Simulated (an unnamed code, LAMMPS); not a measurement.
# Amorphous Si (114 atoms): cheaper and dearer calculations compared

One fixed geometry of amorphous Si (114 atoms) is solved on a ladder of settings. A setting counts as converged where the r.m.s. difference of forces stays under 1 % of the r.m.s. force.

Program: the unnamed code. Level of theory: Kohn-Sham DFT, PBE, PAW (set soft_2), plane waves. Results are calculated unless marked as measured.

Measured values to set the calculation against. Si-Si coordination number quoted from the high-resolution X-ray diffraction study of Laaziri et al (as quoted in “Relationship between diffraction peak, network topology, and amorphous-forming ability in silicon and silica”, 2021, PMC8590056): number of Si about Si 3.9.

This is a report of a sequence of runs, with most program output left out.

## 1. The structure

The cell holds 114 atoms: 114 Si. Its edges and angles: a = 13.280 Å, b = 13.280 Å, c = 13.280 Å, α = 90.0°, β = 90.0°, γ = 90.0°. 114 atoms (114 Si) placed at random at 2.27 g/cm³, melted at 3500 K for 10 ps at fixed volume with the Tersoff potential (Tersoff, Phys. Rev. B 39, 5566 (1989)). Quenched from 3500 K to 700 K at 10 K/ps and fixed volume, annealed at 1200 K for 20 ps, held 5 ps.

What the set-up can't give: The quench rate of 10 K/ps far exceeds what a furnace or splat quench reaches, so expect more defects and frozen-in strain than in a real sample. The starting topology of bonds comes from the classical model, and needn't be the one that DFT or experiment would give. Sampling is at Γ alone, for a cell whose shortest periodic width is 13 Å.

## 2. The classical run that made the cell

A classical potential makes the cell.

This step: classical MD, Tersoff potential (Tersoff, Phys. Rev. B 39, 5566 (1989)) (LAMMPS 22 Jul 2025 - Update 4).

in.lmp reads:

```
# melt-quench of Si114
units metal
atom_style atomic
boundary p p p
region box block 0 13.2801 0 13.2801 0 13.2801
create_box 1 box
mass 1 28.0850   # Si
create_atoms 1 random 114 749328 NULL overlap 1.97 maxtry 2000
pair_style tersoff
pair_coeff * * SiCGe.tersoff Si(D)
neigh_modify delay 0 every 1 check yes
thermo_style custom step time temp pe press density
thermo_modify norm yes
timestep 0.001
thermo 100
min_style cg
minimize 1e-4 1e-4 200 2000
reset_timestep 0
velocity all create 3500 749329 mom yes dist gaussian
fix lim all nve/limit 0.05
fix lan all langevin 3500 3500 0.1 749330 zero yes
thermo 500
run 1000 post no
unfix lim
unfix lan
thermo 1666
fix md all nvt temp 3500 3500 0.1
run 10000 post no
unfix md
thermo 28000
fix md all nvt temp 3500 700 0.1
run 280000 post no
unfix md
thermo 2500
# [... 8 lines left out ...]
fix md all nvt temp 1200 700 0.1
run 10000 post no
unfix md
thermo 2500
fix md all nvt temp 700 700 0.1
run 5000 post no
unfix md
write_dump all custom glass.dump id type xs ys zs modify sort id
```

Command:

```bash
$ lmp -in in.lmp -log none -nocite
```

## 3. Plane-wave single point

This run is the reference for what follows, at a cutoff of 420 eV.

input.yaml reads:

```yaml
crystal:
  lattice:
    - [13.2801, 0.0, 0.0]
    - [0.0, 13.2801, 0.0]
    - [0.0, 0.0, 13.2801]
  atoms:
    - { symbol: Si, position: [0.27314, 0.15482, 0.66758] }
    - { symbol: Si, position: [0.56904, 0.65921, 0.10428] }
    - { symbol: Si, position: [0.26028, 0.45382, 0.68212] }
    - { symbol: Si, position: [0.52784, 0.07801, 0.69717] }
    - { symbol: Si, position: [0.3305, 0.4594, 0.25982] }
    - { symbol: Si, position: [0.34997, 0.17377, 0.99618] }
    - { symbol: Si, position: [0.98108, 0.07002, 0.06302] }
    - { symbol: Si, position: [0.5887, 0.97104, 0.40979] }
    - { symbol: Si, position: [0.93771, 0.57532, 0.21523] }
    - { symbol: Si, position: [0.89259, 0.84967, 0.86079] }
    - { symbol: Si, position: [0.39401, 0.85044, 0.00092] }
    - { symbol: Si, position: [0.47498, 0.95104, 0.12493] }
    - { symbol: Si, position: [0.46519, 0.38997, 0.15303] }
    - { symbol: Si, position: [0.47673, 0.00184, 0.54706] }
    - { symbol: Si, position: [0.81268, 0.45549, 0.70795] }
    - { symbol: Si, position: [0.11874, 0.96212, 0.12848] }
    - { symbol: Si, position: [0.0918, 0.62635, 0.97329] }
    - { symbol: Si, position: [0.1253, 0.05342, 0.65119] }
    - { symbol: Si, position: [0.74402, 0.24211, 0.46434] }
    - { symbol: Si, position: [0.61401, 0.33578, 0.55224] }
    - { symbol: Si, position: [0.19305, 0.26554, 0.96673] }
    - { symbol: Si, position: [0.47424, 0.22277, 0.2262] }
    - { symbol: Si, position: [0.87815, 0.67769, 0.34103] }
    - { symbol: Si, position: [0.9856, 0.71908, 0.78155] }
    - { symbol: Si, position: [0.6998, 0.10517, 0.35331] }
    - { symbol: Si, position: [0.85396, 0.0197, 0.32872] }
    - { symbol: Si, position: [0.73917, 0.21343, 0.79082] }
    - { symbol: Si, position: [0.03571, 0.23031, 0.04609] }
    - { symbol: Si, position: [0.4859, 0.63499, 0.77058] }
    - { symbol: Si, position: [0.09221, 0.99237, 0.48674] }
    - { symbol: Si, position: [0.71328, 0.46445, 0.48065] }
    - { symbol: Si, position: [0.45706, 0.42369, 0.97154] }
    - { symbol: Si, position: [0.1757, 0.43867, 0.18055] }
    - { symbol: Si, position: [0.9972, 0.9825, 0.90449] }
    - { symbol: Si, position: [0.72462, 0.38884, 0.16044] }
    - { symbol: Si, position: [0.7585, 0.87695, 0.11205] }
    - { symbol: Si, position: [0.40582, 0.84149, 0.56694] }
    - { symbol: Si, position: [0.77048, 0.38325, 0.99567] }
    - { symbol: Si, position: [0.99289, 0.1198, 0.41205] }
    - { symbol: Si, position: [0.38089, 0.49028, 0.4373] }
    - { symbol: Si, position: [0.33872, 0.54222, 0.96193] }
    - { symbol: Si, position: [0.09918, 0.55096, 0.29413] }
    - { symbol: Si, position: [0.16831, 0.91925, 0.95446] }
    - { symbol: Si, position: [0.98677, 0.85315, 0.50319] }
    - { symbol: Si, position: [0.63342, 0.78633, 0.20701] }
    - { symbol: Si, position: [0.63013, 0.8202, 0.89506] }
    - { symbol: Si, position: [0.18412, 0.69169, 0.57081] }
    - { symbol: Si, position: [0.23893, 0.53194, 0.53322] }
    - { symbol: Si, position: [0.33245, 0.00364, 0.93145] }
    - { symbol: Si, position: [0.9596, 0.42993, 0.50144] }
    - { symbol: Si, position: [0.93155, 0.32852, 0.94204] }
    - { symbol: Si, position: [0.49419, 0.24434, 0.9198] }
    - { symbol: Si, position: [0.88404, 0.40877, 0.22782] }
    - { symbol: Si, position: [0.00689, 0.10013, 0.77159] }
    - { symbol: Si, position: [0.04042, 0.31365, 0.19993] }
    - { symbol: Si, position: [0.2289, 0.32234, 0.36674] }
    - { symbol: Si, position: [0.38997, 0.22411, 0.38792] }
    - { symbol: Si, position: [0.39473, 0.67456, 0.06729] }
    - { symbol: Si, position: [0.69672, 0.11652, 0.06599] }
    - { symbol: Si, position: [0.06696, 0.81288, 0.20975] }
    - { symbol: Si, position: [0.13715, 0.76356, 0.87136] }
    - { symbol: Si, position: [0.5929, 0.50837, 0.20222] }
    - { symbol: Si, position: [0.98264, 0.69017, 0.09021] }
    - { symbol: Si, position: [0.62215, 0.95653, 0.02574] }
    - { symbol: Si, position: [0.91055, 0.60167, 0.50875] }
    - { symbol: Si, position: [0.12099, 0.44919, 0.4381] }
    - { symbol: Si, position: [0.85566, 0.06666, 0.65261] }
    - { symbol: Si, position: [0.02871, 0.47247, 0.88854] }
    - { symbol: Si, position: [0.50806, 0.87683, 0.27807] }
    - { symbol: Si, position: [0.00914, 0.70874, 0.60592] }
    - { symbol: Si, position: [0.40137, 0.74553, 0.34714] }
    - { symbol: Si, position: [0.46757, 0.79486, 0.8427] }
    - { symbol: Si, position: [0.65209, 0.21287, 0.21324] }
    - { symbol: Si, position: [0.44713, 0.34241, 0.50334] }
    - { symbol: Si, position: [0.31354, 0.58089, 0.79034] }
    - { symbol: Si, position: [0.69672, 0.0459, 0.7337] }
    - { symbol: Si, position: [0.73243, 0.52492, 0.91056] }
    - { symbol: Si, position: [0.94669, 0.34872, 0.6579] }
    [... 30 atom lines left out ...]
    - { symbol: Si, position: [0.27217, 0.80219, 0.45618] }
    - { symbol: Si, position: [0.12616, 0.19653, 0.30889] }
    - { symbol: Si, position: [0.57686, 0.49553, 0.83164] }
    - { symbol: Si, position: [0.24478, 0.72674, 0.73771] }
    - { symbol: Si, position: [0.24462, 0.97631, 0.39673] }
    - { symbol: Si, position: [0.32462, 0.64077, 0.22202] }
kpoints:
  mp_grid: { grid: [1, 1, 1] }
hamiltonian:
  xc: pbe
scf:
  occupations: { method: fermi_dirac, width: 0.025 }
output:
  forces: true
  stress: true
  populations: true
  dos:
    method: { smearing: { sigma: 0.15 } }
    de: 0.1
    projected: { site_lists: { Si: [Si] } }
  eigenvalues: true
  write_density: true
  write_potential: true
  volumetric_format: npy
  elf: true
```

Command:

```bash
$ dft run input.yaml --threads 4 --pin off --max-ram 8192MiB --backend cpu --events-out ev --progress --plain --runs-dir out
```

The job ended after 30 s (4 threads of AMD EPYC 7R43, shared host; peak memory 2.5 GiB).

Read from the output:

```yaml
free_energy: -72449.4364 eV
free_energy_per_atom: -635.5214 eV/atom
scf_cycles: 9
pressure: 0.5942 GPa
r_m_s_force_component: 0.6097 eV/Å
longest_force: 2.352 eV/Å
fermi_energy: 6.145 eV
levels_partly_filled_by_over_2_per_cent: 3
spilling_of_the_projection: 0.01184
```

The r.m.s. force component of 0.61 eV/Å and the pressure of 0.59 GPa set the scale for the differences below.

## 4. Norm-conserving potentials (490 eV)

Another set of potentials is tried, to see how much of the result hangs on them. Both sets freeze the same number of core electrons. Besides, the cutoff goes from 420 to 490 eV.

This step: Kohn-Sham DFT, PBE, norm-conserving pseudopotentials, plane waves (unnamed code).

Edit input.yaml of step 3 so:

```diff
@@ -11,2 +11,3 @@
   xc: pbe
+  pseudopotentials: { kind: nc }
 scf:
@@ -22,5 +23 @@
   eigenvalues: true
-  write_density: true
-  write_potential: true
-  volumetric_format: npy
-  elf: true
```

It took 34 s on 4 threads; peak memory 2.7 GiB; 2.2 min of CPU time.

Forces differ from the reference by 3.4 meV/Å r.m.s., 0.55 % of their size.

## 5. Support functions high

The cell is solved in localised support functions.

This step: Kohn-Sham DFT, PBE, PAW (set soft_2), localised support functions (high) (unnamed code).

Edit input.yaml of step 4 so:

```diff
@@ -11,5 +11,6 @@
   xc: pbe
-  pseudopotentials: { kind: nc }
 scf:
   occupations: { method: fermi_dirac, width: 0.025 }
+  eigensolver: { kind: { support_functions: { accuracy: high } } }
+  max_iter: 150
 output:
```

The job ended after 5.5 min (4 threads; peak memory 6 GiB).

The program notes that the band table was not solved further than the SCF left it and it switched symmetry off.

Keys that differ from the reference: support_functions.accuracy = "high" and scf.max_iter = 150.

Forces differ from the reference by 0.075 meV/Å r.m.s., 0.012 % of their size, well within a tolerance of 1 %; the energy by -0.29 meV/atom. It took 5.5 min and 15 cycles; the reference's time can't be set against it, since the two runs asked for unlike analyses.

## 6. Functional r2SCAN (500 eV)

The meta-GGA r2SCAN uses the kinetic energy density as well as the density and its gradient. Besides, the cutoff goes from 420 to 500 eV.

This step: Kohn-Sham DFT, r2SCAN, PAW (set soft_2), plane waves (unnamed code).

input.yaml, the sections that differ from step 5:

```yaml
hamiltonian:
  xc: r2scan
scf:
  occupations: { method: fermi_dirac, width: 0.025 }
output:
  forces: true
  stress: true
  populations: intrinsic
  dos:
    method: { smearing: { sigma: 0.15 } }
    de: 0.1
    projected: { site_lists: { Si: [Si] } }
  eigenvalues: true
# crystal, kpoints: as in step 5
```

It took 62 s on 4 threads; peak memory 5.6 GiB; 4 min of CPU time.

Forces differ from the reference by 75 meV/Å r.m.s., 12 % of their size; the pressure by -1.1 GPa. It took 62 s and 12 cycles; the reference's time can't be set against it, since the two runs asked for unlike analyses.

## 7. Functional r2SCAN (500 eV)

Edit input.yaml of step 6 so:

```diff
@@ -16,5 +16,5 @@
   stress: true
-  populations: intrinsic
+  populations: true
   dos:
-    method: { smearing: { sigma: 0.15 } }
+    method: { smearing: { sigma: 0.08 } }
     de: 0.1
```

Run time: 62 s. Hardware: 4 threads; peak memory 5.6 GiB; 4 min of CPU time.

Forces differ from the reference by 75 meV/Å r.m.s., 12 % of their size; the pressure by -1.1 GPa. It took 62 s and 12 cycles; the reference's time can't be set against it, since the two runs asked for unlike analyses.

## 8. Support functions low

With localised support functions most steps grow linearly with size, though the diagonalisation grows faster unless the density matrix is cut; this run measures error and cost at this size.

This step: Kohn-Sham DFT, PBE, PAW (set soft_2), localised support functions (low) (unnamed code).

input.yaml, the sections that differ from step 7:

```yaml
hamiltonian:
  xc: pbe
scf:
  occupations: { method: fermi_dirac, width: 0.025 }
  eigensolver: { kind: { support_functions: { accuracy: low } } }
  max_iter: 150
output:
  forces: true
  stress: true
  populations: true
  dos:
    method: { smearing: { sigma: 0.15 } }
    de: 0.1
    projected: { site_lists: { Si: [Si] } }
  eigenvalues: true
# crystal, kpoints: as in step 7
```

Wall time 63 s (4 threads); peak memory 2.3 GiB.

Keys that differ from the reference: support_functions.accuracy = "low" and scf.max_iter = 150.

Forces differ from the reference by 0.43 meV/Å r.m.s., 0.071 % of their size, well within a tolerance of 1 %; the energy by -0.30 meV/atom. It took 63 s and 9 cycles; the reference's time can't be set against it, since the two runs asked for unlike analyses.

## 9. Cutoff 200 eV

A lower cutoff means fewer plane waves; the question is what that does to the forces. It goes from 420 to 200 eV.

This step: Kohn-Sham DFT, PBE, PAW (set soft_2), plane waves (unnamed code).

input.yaml, the sections that differ from step 8:

```yaml
scf:
  occupations: { method: fermi_dirac, width: 0.025 }
output:
  forces: true
  stress: true
  populations: intrinsic
  dos:
    method: { smearing: { sigma: 0.15 } }
    de: 0.1
    projected: { site_lists: { Si: [Si] } }
  eigenvalues: true
basis:
  ecutwfc: "200 eV"
# crystal, kpoints, hamiltonian: as in step 8
```

It took 11 s on 4 threads; peak memory 1.1 GiB.

The program notes that the cutoff lies under the one recommended for these potentials.

Forces differ from the reference by 41 meV/Å r.m.s., 6.8 % of their size, far over a tolerance of 1 %; the energy by +138 meV/atom and the pressure by +1.4 GPa. The setting is coarser than the default on purpose.

## 10. Dispersion D4

Semilocal functionals miss long-range dispersion, so a term for it is added. Such a term doesn't depend on the density, so the levels stay.

This step: Kohn-Sham DFT, PBE+D4, PAW (set soft_2), plane waves (unnamed code).

Edit input.yaml of step 9 so:

```diff
@@ -11,2 +11,3 @@
   xc: pbe
+  dispersion: d4
 scf:
@@ -16,3 +17,3 @@
   stress: true
-  populations: intrinsic
+  populations: true
   dos:
@@ -22,3 +23 @@
   eigenvalues: true
-basis:
-  ecutwfc: "200 eV"
```

Elapsed: 24 s, on 4 threads; peak memory 2.5 GiB; 90 s of CPU time.

The program notes that the dispersion model switches parameters near this geometry.

Forces differ from the reference by 56 meV/Å r.m.s., 9.3 % of their size; the pressure by -2.1 GPa. The program warns that the dispersion model switches parameters near this geometry, so part of the change in forces and pressure may be an artefact.

## 11. Cutoff 250 eV

The basis is cut, and this run measures the price in accuracy. It goes from 420 to 250 eV.

This step: Kohn-Sham DFT, PBE, PAW (set soft_2), plane waves (unnamed code).

Edit input.yaml of step 10 so:

```diff
@@ -11,3 +11,2 @@
   xc: pbe
-  dispersion: d4
 scf:
@@ -23 +22,3 @@
   eigenvalues: true
+basis:
+  ecutwfc: "250 eV"
```

Elapsed: 13 s, on 4 threads; peak memory 1.4 GiB; 49 s of CPU time.

Forces differ from the reference by 16 meV/Å r.m.s., 2.6 % of their size, over a tolerance of 1 %; the energy by +52 meV/atom and the pressure by +0.28 GPa. The setting is coarser than the default on purpose.

## 12. Other settings

Changed here: basis.xc_grid = 3, crystal.symmetry.detect = false and scf.mixing.preconditioner = "kerker_dos".

Edit input.yaml of step 11 so:

```diff
@@ -7,2 +7,3 @@
     [... the 114 atom lines of step 3 ...]
+  symmetry: { detect: false }
 kpoints:
@@ -13,2 +14,3 @@
   occupations: { method: fermi_dirac, width: 0.025 }
+  mixing: { preconditioner: kerker_dos }
 output:
@@ -18,3 +20,3 @@
   dos:
-    method: { smearing: { sigma: 0.15 } }
+    method: { smearing: { sigma: 0.1 } }
     de: 0.1
@@ -23,2 +25,2 @@
 basis:
-  ecutwfc: "250 eV"
+  xc_grid: 3
```

Run time: 26 s. Hardware: 4 threads; peak memory 2.9 GiB; 99 s of CPU time.

Forces differ from the reference by 0.007 meV/Å r.m.s., 0.0012 % of their size, well within a tolerance of 1 %.

## 13. The ladder side by side

Differences are against the plane-wave reference (Kohn-Sham DFT, PBE, PAW (set soft_2), plane waves), whose r.m.s. force component is 0.610 eV/Å. Energies are set beside the reference only for runs with its functional, potentials and electron count. The program adds a Pulay correction for the finite basis to its stress, so pressure follows the cutoff otherwise than in a code without one. Times are for 4 threads of AMD EPYC 7R43, shared host. The reference's time includes ELF and grids, which some other runs skip.

| run | Δ force, r.m.s. (meV/Å) | share of r.m.s. force (%) | Δ energy (meV/atom) | Δ pressure (GPa) | cycles | time | host memory (GiB) |
| --- | --- | --- | --- | --- | --- | --- | --- |
| reference | - | - | - | - | 9 | 30 s | 2.5 |
| norm-conserving potentials (490 eV) | 3.37 | 0.552 | - | -0.0112 | 16 | 34 s | 2.7 |
| support functions high | 0.075 | 0.0123 | -0.288 | -0.0019 | 15 | 5.5 min | 6.0 |
| functional r2SCAN (500 eV) | 74.8 | 12.3 | - | -1.12 | 12 | 62 s | 5.6 |
| functional r2SCAN (500 eV) | 74.8 | 12.3 | - | -1.12 | 12 | 62 s | 5.6 |
| support functions low | 0.433 | 0.0711 | -0.298 | 0.0112 | 9 | 63 s | 2.3 |
| cutoff 200 eV | 41.2 | 6.75 | 138 | 1.37 | 10 | 11 s | 1.1 |
| dispersion D4 ‡ | 56.5 | 9.26 | - | -2.07 | 9 | 24 s | 2.5 |
| cutoff 250 eV | 15.6 | 2.56 | 52.3 | 0.279 | 10 | 13 s | 1.4 |
| basis.xc_grid = 3, crystal.symmetry.detect = false and scf.mixing.preconditioner = "kerker_dos" | 0.007 | 0.0012 | - | 0 | 12 | 26 s | 2.9 |

‡ The program warns that the dispersion model switches parameters near this geometry, so part of these differences may be an artefact.

(Part 1 of 2 ends here.)

[Logs are printed without paths, hosts, clocks, repeated set-up lines and the standing remarks that a program may print on its own settings, such as how far it seeks lower states.]

[Hosts, paths, dates, database ids (printed as entryN), source tags and the programs' standing remarks are cut or masked in the printed files.]
